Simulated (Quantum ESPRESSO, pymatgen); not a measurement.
# Which functional reproduces the cell of FeCO3 (Siderite)?

The experiment: a structure determination of FeCO3 (Siderite) (doi:10.1524/zkri.1981.156.3-4.233, 1981; from the Crystallography Open Database) gives coordinates of symmetry R-3c and, in the standard setting, a = 4.6916 Å, c = 15.3796 Å; the temperature isn't stated. Of 2 other database entries left by a screen for date, conditions and known doubts (one for each paper, copies merged, outliers from papers on other subjects dropped), 2 agree within 0.3 % on the edges; their volumes differ by -0.2 to -0.2 %. An edge of 4.6909 Å at 300 K is reported in pmc:4284511. The runs start from another database entry of the same phase, not among these (a = 4.6940 Å, c = 15.4300 Å). The calculations give a static lattice, without the thermal and zero-point expansion that the measured cell holds, so a cell somewhat smaller than measured can be the better one. How near does each level of theory come, and at what cost?

Program: Quantum ESPRESSO 7.5. Level of theory: plane-wave DFT, scalar-relativistic, without spin-orbit coupling; levels PBEsol, LDA, vdW-DF-cx and PBEsol-D3(BJ), program as each step says. Results are calculated unless marked as measured.

## 1. Starting point

The structure is trigonal, space group R-3c (No. 167). The conventional cell has a = 4.694 Å, b = 4.694 Å, c = 15.430 Å, α = 90.00°, β = 90.00°, γ = 120.00°. Fe has 6 O at 2.15 Å nearest. Nearest to C lie 3 O at 1.29 Å. O has 1 C at 1.29 Å and 2 Fe at 2.15 Å nearest. Farther neighbours and most contacts between anions are not listed.

## 2. PBEsol, the base run (Quantum ESPRESSO, GBRV 1.5 ultrasoft)

The work starts with PBEsol at the base settings of this series. The cutoff is 544 eV.

Contents of pw.in:

```
&control
  calculation = 'vc-relax'
  pseudo_dir = './'
  outdir = './tmp'
  disk_io = 'none'
  tstress = .true.
  tprnfor = .true.
  forc_conv_thr = 3.89e-04
  etot_conv_thr = 1.0e-4
  nstep = 60
/
&system
  ibrav = 0
  nat = 10
  ntyp = 3
  ecutwfc = 40
  ecutrho = 240
  occupations = 'smearing'
  smearing = 'fd'
  degauss = 0.00367
  nspin = 2
  starting_magnetization(1) = 0.60
/
&electrons
  conv_thr = 5.0e-08
  mixing_beta = 0.4
  electron_maxstep = 120
/
&ions
/
&cell
  press_conv_thr = 0.15
/
ATOMIC_SPECIES
  Fe 55.845 fe_pbesol_v1.5.uspp.F.UPF
  C 12.011 c_pbesol_v1.2.uspp.F.UPF
  O 15.999 o_pbesol_v1.2.uspp.F.UPF
CELL_PARAMETERS angstrom
  2.34700000 1.35504108 5.14333333
  -2.34700000 1.35504108 5.14333333
  0.00000000 -2.71008216 5.14333333
ATOMIC_POSITIONS crystal
  Fe 0.00000000 0.00000000 0.00000000
  Fe 0.50000000 0.50000000 0.50000000
  C 0.25000000 0.25000000 0.25000000
  C 0.75000000 0.75000000 0.75000000
  O 0.52440000 0.97560000 0.25000000
  O 0.25000000 0.52440000 0.97560000
  O 0.97560000 0.25000000 0.52440000
  O 0.47560000 0.02440000 0.75000000
  O 0.75000000 0.47560000 0.02440000
  O 0.02440000 0.75000000 0.47560000
K_POINTS automatic
  7 7 7 0 0 0
```

The run is started by

```
$ OMP_NUM_THREADS=1 mpirun -n 8 pw.x -nk 8 -in pw.in > pw.x.log
```

The program printed:

```text
Program PWSCF v.7.5 starts

     This program is part of the open-source Quantum ESPRESSO suite
     for quantum simulation of materials; please cite
         "P. Giannozzi et al., J. Phys.:Condens. Matter 21 395502 (2009);
         "P. Giannozzi et al., J. Phys.:Condens. Matter 29 465901 (2017);
         "P. Giannozzi et al., J. Chem. Phys. 152 154105 (2020);
          URL
     in publications or presentations arising from this work. More details at

     Parallel version (MPI & OpenMP), running on       8 processor cores
     Number of MPI processes:                 8
     Threads/MPI process:                     1

     MPI processes distributed on     1 nodes
     52590 MiB available memory on the printing compute node when the environment starts

     Current dimensions of program PWSCF are:
     Max number of different atomic species (ntypx) = 10
     Max number of k-points (npk) =  40000
     Max angular momentum in pseudopotentials (lmaxx) =  4
     Message from routine setup:
     using ibrav=0 with symmetry is DISCOURAGED, use correct ibrav instead

     K-points division:     npool     =       8
     Subspace diagonalization in iterative solution of the eigenvalue problem:
     a serial algorithm will be used

     G-vector sticks info
     --------------------
     sticks:   dense  smooth     PW     G-vecs:    dense   smooth      PW
     Sum        1705    1129    351                41525    22575    3873

     Using Slab Decomposition

     bravais-lattice index     =            0
     lattice parameter (alat)  =      10.9862  a.u.
     unit-cell volume          =     662.3051 (a.u.)^3
     number of atoms/cell      =           10
     number of atomic types    =            3
     number of electrons       =        76.00
     number of Kohn-Sham states=           46
     kinetic-energy cutoff     =      40.0000  Ry
     charge density cutoff     =     240.0000  Ry
     scf convergence threshold =      5.0E-08
     mixing beta               =       0.4000
     number of iterations used =            8  plain     mixing
     energy convergence thresh.=      1.0E-04
     force convergence thresh. =      3.9E-04
     press convergence thresh. =      1.5E-01
     Exchange-correlation= SLA  PW   PSX  PSC
                           (   1   4  10   8   0   0   0)
     nstep                     =           60

     celldm(1)=  10.986190  celldm(2)=   0.000000  celldm(3)=   0.000000
     celldm(4)=   0.000000  celldm(5)=   0.000000  celldm(6)=   0.000000

     crystal axes: (cart. coord. in units of alat)
               a(1) = (   0.403706   0.233080   0.884701 )
               a(2) = (  -0.403706   0.233080   0.884701 )
               a(3) = (   0.000000  -0.466159   0.884701 )

     reciprocal axes: (cart. coord. in units 2 pi/alat)
               b(1) = (  1.238526  0.715063  0.376775 )
               b(2) = ( -1.238526  0.715063  0.376775 )
               b(3) = (  0.000000 -1.430127  0.376775 )

     PseudoPot. # 1 for Fe read from file:
     ./fe_pbesol_v1.5.uspp.F.UPF
     Pseudo is Ultrasoft + core correction, Zval = 16.0
     Generated by new atomic code, or converted to UPF format
     Using radial grid of  861 points,  6 beta functions with:
                l(1) =   0
                l(2) =   0
                l(3) =   1
                l(4) =   1
                l(5) =   2
                l(6) =   2
     Q(r) pseudized with  8 coefficients,  rinner =    1.000   1.000   1.000
                                                       1.000   1.000

     PseudoPot. # 2 for C  read from file:
     ./c_pbesol_v1.2.uspp.F.UPF
     Pseudo is Ultrasoft + core correction, Zval =  4.0
     Generated by new atomic code, or converted to UPF format
     Using radial grid of  721 points,  4 beta functions with:
                l(1) =   0
                l(2) =   0
                l(3) =   1
                l(4) =   1
     Q(r) pseudized with  8 coefficients,  rinner =    1.100   1.100   1.100

     PseudoPot. # 3 for O  read from file:
     ./o_pbesol_v1.2.uspp.F.UPF
     Pseudo is Ultrasoft + core correction, Zval =  6.0
     Generated by new atomic code, or converted to UPF format
     Using radial grid of  737 points,  5 beta functions with:
[...]
Q(r) pseudized with  8 coefficients,  rinner =    0.900   0.900   0.900
                                                       0.900   0.900

     atomic species   valence    mass     pseudopotential
     Fe               16.00    55.84500     Fe( 1.00)
     C                 4.00    12.01100     C ( 1.00)
     O                 6.00    15.99900     O ( 1.00)

     Starting magnetic structure
     atomic species   magnetization
     Fe              0.600
     C               0.000
     O               0.000

     12 Sym. Ops., with inversion, found ( 6 have fractional translation)

   Cartesian axes

     site n.     atom                  positions (alat units)
         1        Fe     tau(   1) = (   0.0000000   0.0000000   0.0000000  )
         2        Fe     tau(   2) = (   0.0000000   0.0000000   1.3270513  )
         3        C      tau(   3) = (   0.0000000   0.0000000   0.6635256  )
         4        C      tau(   4) = (   0.0000000  -0.0000000   1.9905769  )
[...]
Fe               16.00    55.84500     Fe( 1.00)
     C                 4.00    12.01100     C ( 1.00)
     O                 6.00    15.99900     O ( 1.00)

     Starting magnetic structure
     atomic species   magnetization
     Fe              0.252
     C               0.008
     O               0.021

     12 Sym. Ops., with inversion, found ( 6 have fractional translation)

   Cartesian axes

     site n.     atom                  positions (alat units)
         1        Fe     tau(   1) = (   0.0000000  -0.0000000  -0.0000000  )
         2        Fe     tau(   2) = (   0.0000000   0.0000000   1.2798659  )
         3        C      tau(   3) = (   0.0000000   0.0000000   0.6399329  )
         4        C      tau(   4) = (   0.0000000  -0.0000000   1.9197988  )
         5        O      tau(   5) = (  -0.1795599   0.2321334   1.4931769  )
         6        O      tau(   6) = (  -0.1112534  -0.2715702   1.4931769  )
         7        O      tau(   7) = (   0.2908134   0.0394368   1.4931769  )
         8        O      tau(   8) = (   0.1795599  -0.2321334   1.0665549  )
         9        O      tau(   9) = (   0.1112534   0.2715702   1.0665549  )
        10        O      tau(  10) = (  -0.2908134  -0.0394368   1.0665549  )

     number of k points=    44  Fermi-Dirac smearing, width (Ry)=  0.0037
     [... k-point list left out ...]

     Dense  grid:    39791 G-vectors     FFT dimensions: (  54,  54,  54)

     Smooth grid:    21673 G-vectors     FFT dimensions: (  48,  48,  48)

     Estimated max dynamical RAM per process >     100.37 MB

     Estimated total dynamical RAM >     666.92 MB

     Check: negative core charge=   -0.000016
     Generating pointlists ...

     Initial potential from superposition of free atoms

     starting charge      73.9999, renormalised to      76.0000
     Starting wfcs are   58 randomized atomic wfcs

[...]
per-process dynamical memory:    78.5 Mb

     Self-consistent Calculation

[...]
total energy              =    -716.72197807 Ry
[...]
iteration # 12     ecut=    40.00 Ry     beta= 0.40
     Davidson diagonalization with overlap
     ethr =  4.13E-10,  avg # of iterations =  2.0

     total cpu time spent up to now is      472.4 secs

     total energy              =    -716.72197846 Ry
     estimated scf accuracy    <       0.00000002 Ry

     total magnetization       =     8.00 Bohr mag/cell
     absolute magnetization    =     8.01 Bohr mag/cell

     iteration # 13     ecut=    40.00 Ry     beta= 0.40
     Davidson diagonalization with overlap
     ethr =  2.02E-11,  avg # of iterations =  2.0

     total cpu time spent up to now is      477.2 secs

     total energy              =    -716.72197850 Ry
     estimated scf accuracy    <       0.00000001 Ry

     total magnetization       =     8.00 Bohr mag/cell
     absolute magnetization    =     8.01 Bohr mag/cell

     iteration # 14     ecut=    40.00 Ry     beta= 0.40
     Davidson diagonalization with overlap
     ethr =  1.82E-11,  avg # of iterations =  2.0

     total cpu time spent up to now is      481.7 secs

     total energy              =    -716.72197853 Ry
     estimated scf accuracy    <          1.2E-09 Ry

     total magnetization       =     8.00 Bohr mag/cell
     absolute magnetization    =     8.01 Bohr mag/cell

     iteration # 15     ecut=    40.00 Ry     beta= 0.40
     Davidson diagonalization with overlap
     ethr =  1.62E-12,  avg # of iterations =  2.1

     total cpu time spent up to now is      486.5 secs

     total energy              =    -716.72197854 Ry
     estimated scf accuracy    <          7.5E-10 Ry

     total magnetization       =     8.00 Bohr mag/cell
     absolute magnetization    =     8.01 Bohr mag/cell

     iteration # 16     ecut=    40.00 Ry     beta= 0.40
     Davidson diagonalization with overlap
     ethr =  9.88E-13,  avg # of iterations =  2.0

     Magnetic moment per site  (integrated on atomic sphere of radius R)
[...]
atom   6 (R=0.091)  charge=  3.3029  magn=  0.0690
     atom   7 (R=0.091)  charge=  3.3029  magn=  0.0690
     atom   8 (R=0.091)  charge=  3.3029  magn=  0.0690
     atom   9 (R=0.091)  charge=  3.3029  magn=  0.0690
     atom  10 (R=0.091)  charge=  3.3029  magn=  0.0690

     total cpu time spent up to now is      491.1 secs

     End of self-consistent calculation
     [... eigenvalues left out ...]
     the Fermi energy is    10.1297 ev

!    total energy              =    -716.72197854 Ry
     estimated scf accuracy    <          4.2E-11 Ry
     smearing contrib. (-TS)   =      -0.00607233 Ry
     internal energy E=F+TS    =    -716.71590621 Ry

     The total energy is F=E-TS. E is the sum of the following terms:
     one-electron contribution =    -386.03355408 Ry
     hartree contribution      =     231.22889830 Ry
     xc contribution           =    -108.53406078 Ry
     ewald contribution        =    -453.37718965 Ry

     total magnetization       =     8.00 Bohr mag/cell
     absolute magnetization    =     8.01 Bohr mag/cell

     convergence has been achieved in  16 iterations

     Forces acting on atoms (cartesian axes, Ry/au):

[...]
atom    6 type  3   force =    -0.00002653    0.00004594    0.00000000
     atom    7 type  3   force =    -0.00002653   -0.00004594   -0.00000000
     atom    8 type  3   force =    -0.00005305   -0.00000000   -0.00000000
     atom    9 type  3   force =     0.00002653   -0.00004594    0.00000000
     atom   10 type  3   force =     0.00002653    0.00004594    0.00000000

     Total force =     0.000130     Total SCF correction =     0.000004

     Computing stress (Cartesian axis) and pressure

          total   stress  (Ry/bohr**3)                   (kbar)     P=        0.22
   0.00000110   0.00000000   0.00000000            0.16        0.00        0.00
   0.00000000   0.00000110  -0.00000000            0.00        0.16       -0.00
   0.00000000   0.00000000   0.00000236            0.00        0.00        0.35

     Message from routine punch:
     Nothing written, as per user request (disk_io='none')

     [... timings left out ...]
=------------------------------------------------------------------------------=
   JOB DONE.
=------------------------------------------------------------------------------=
```

The job ended after 8.2 min (8 MPI ranks of Arm Neoverse V1, shared host; peak memory 1.3 GiB).

Relaxation path:

| step | energy less that of the first step (eV) | largest force (eV/Å) | volume (Å³) |
| --- | --- | --- | --- |
| 1 | 0.0000 | 0.5440 | 98.14 |
| 2 | -0.0470 | 0.0825 | 96.87 |
| 3 | -0.0736 | 0.0438 | 93.16 |
| 4 | -0.0786 | 0.0490 | 94.08 |
| 5 | -0.0796 | 0.0526 | 94.11 |
| 6 | -0.0805 | 0.0458 | 94.09 |
| 7 | -0.0815 | 0.0337 | 94.03 |
| 8 | -0.0823 | 0.0128 | 93.95 |
| 9 | -0.0825 | 0.0000 | 93.89 |
| 10 | -0.0768 | 0.0014 | 93.89 |

```csv
"conventional cell, symmetrised",before,after,change
a (Å),4.694,4.675,-0.4 %
b (Å),4.694,4.675,-0.4 %
c (Å),15.430,14.881,-3.6 %
volume (Å³/atom),9.81,9.39,-4.3 %
```

The atoms that moved most (Å, as changes of fractional coordinates times the final cell):

```csv
atom,dx,dy,dz,length
O5,0.011,0.000,0.000,0.011
O8,-0.011,0.000,0.000,0.011
O7,-0.005,-0.009,0.000,0.011
O6,-0.005,0.009,0.000,0.011
O10,0.005,0.009,0.000,0.011
O9,0.005,-0.009,0.000,0.011
```

The relaxed structure:

```
CELL_PARAMETERS angstrom
2.33747 1.34954 4.96045
-2.33747 1.34954 4.96045
0.00000 -2.69908 4.96045
ATOMIC_POSITIONS crystal
Fe 0.00000 0.00000 0.00000
Fe 0.50000 0.50000 0.50000
C 0.25000 0.25000 0.25000
C 0.75000 0.75000 0.75000
O 0.52670 0.97330 0.25000
O 0.25000 0.52670 0.97330
O 0.97330 0.25000 0.52670
O 0.47330 0.02670 0.75000
O 0.75000 0.47330 0.02670
O 0.02670 0.75000 0.47330
```

Quantum ESPRESSO ends a cell relaxation with one calculation on a basis chosen anew, whose energy isn't comparable with those of the walk. The program keeps the symmetry of the start, so no distortion to lower symmetry was tested.

Conventional cell: a = 4.6749 Å (-0.36 %), c = 14.8814 Å (-3.24 %); volume 9.389 Å³ an atom; total moment 8.00 μB a primitive cell.

PBEsol: volume error -3.9 %. Part of it may come from the ferromagnetic order that the start imposes.

## 3. LDA

The local density approximation comes next; it usually gives cells that are too small.

Edit pw.in of step 2 so:

```diff
@@ -34,5 +34,5 @@
 ATOMIC_SPECIES
-  Fe 55.845 fe_pbesol_v1.5.uspp.F.UPF
-  C 12.011 c_pbesol_v1.2.uspp.F.UPF
-  O 15.999 o_pbesol_v1.2.uspp.F.UPF
+  Fe 55.845 fe_lda_v1.5.uspp.F.UPF
+  C 12.011 c_lda_v1.2.uspp.F.UPF
+  O 15.999 o_lda_v1.2.uspp.F.UPF
 CELL_PARAMETERS angstrom
```

The program printed:

```text
[banner, memory and clock lines left out]
Program PWSCF v.7.5 starts

          URL

     Message from routine setup:
     using ibrav=0 with symmetry is DISCOURAGED, use correct ibrav instead

     G-vector sticks info

     bravais-lattice index     =            0
     lattice parameter (alat)  =      10.9862  a.u.
     unit-cell volume          =     662.3051 (a.u.)^3
     number of atoms/cell      =           10
[...]
Computing stress (Cartesian axis) and pressure

          total   stress  (Ry/bohr**3)                   (kbar)     P=        0.59
[...]
0.00000000   0.00000330  -0.00000000            0.00        0.49       -0.00
  -0.00000000  -0.00000000   0.00000541           -0.00       -0.00        0.80

     Message from routine punch:
     Nothing written, as per user request (disk_io='none')

     [... timings left out ...]
[key lines of the parts left out:]
!    total energy              =    -717.37643100 Ry
total magnetization       =     8.00 Bohr mag/cell
the Fermi energy is    10.4968 ev
convergence has been achieved in  12 iterations
```

It took 7.1 min on 8 MPI ranks; peak memory 1 GiB.

Conventional cell: a = 4.6303 Å (-1.31 %), c = 14.4612 Å (-5.97 %); volume 8.950 Å³ an atom; total moment 8.00 μB a primitive cell.

LDA: volume error -8.4 %, against -3.9 % for PBEsol; the edges move by 2.82 % at most.

(Part 1 of 2 ends here.)

[Logs are printed without paths, hosts, clocks, repeated set-up lines and the standing remarks that a program may print on its own settings, such as how far it seeks lower states.]

[Hosts, paths, dates, database ids (printed as entryN), source tags and the programs' standing remarks are cut or masked in the printed files.]

[Quantum ESPRESSO's closing line is left out.]
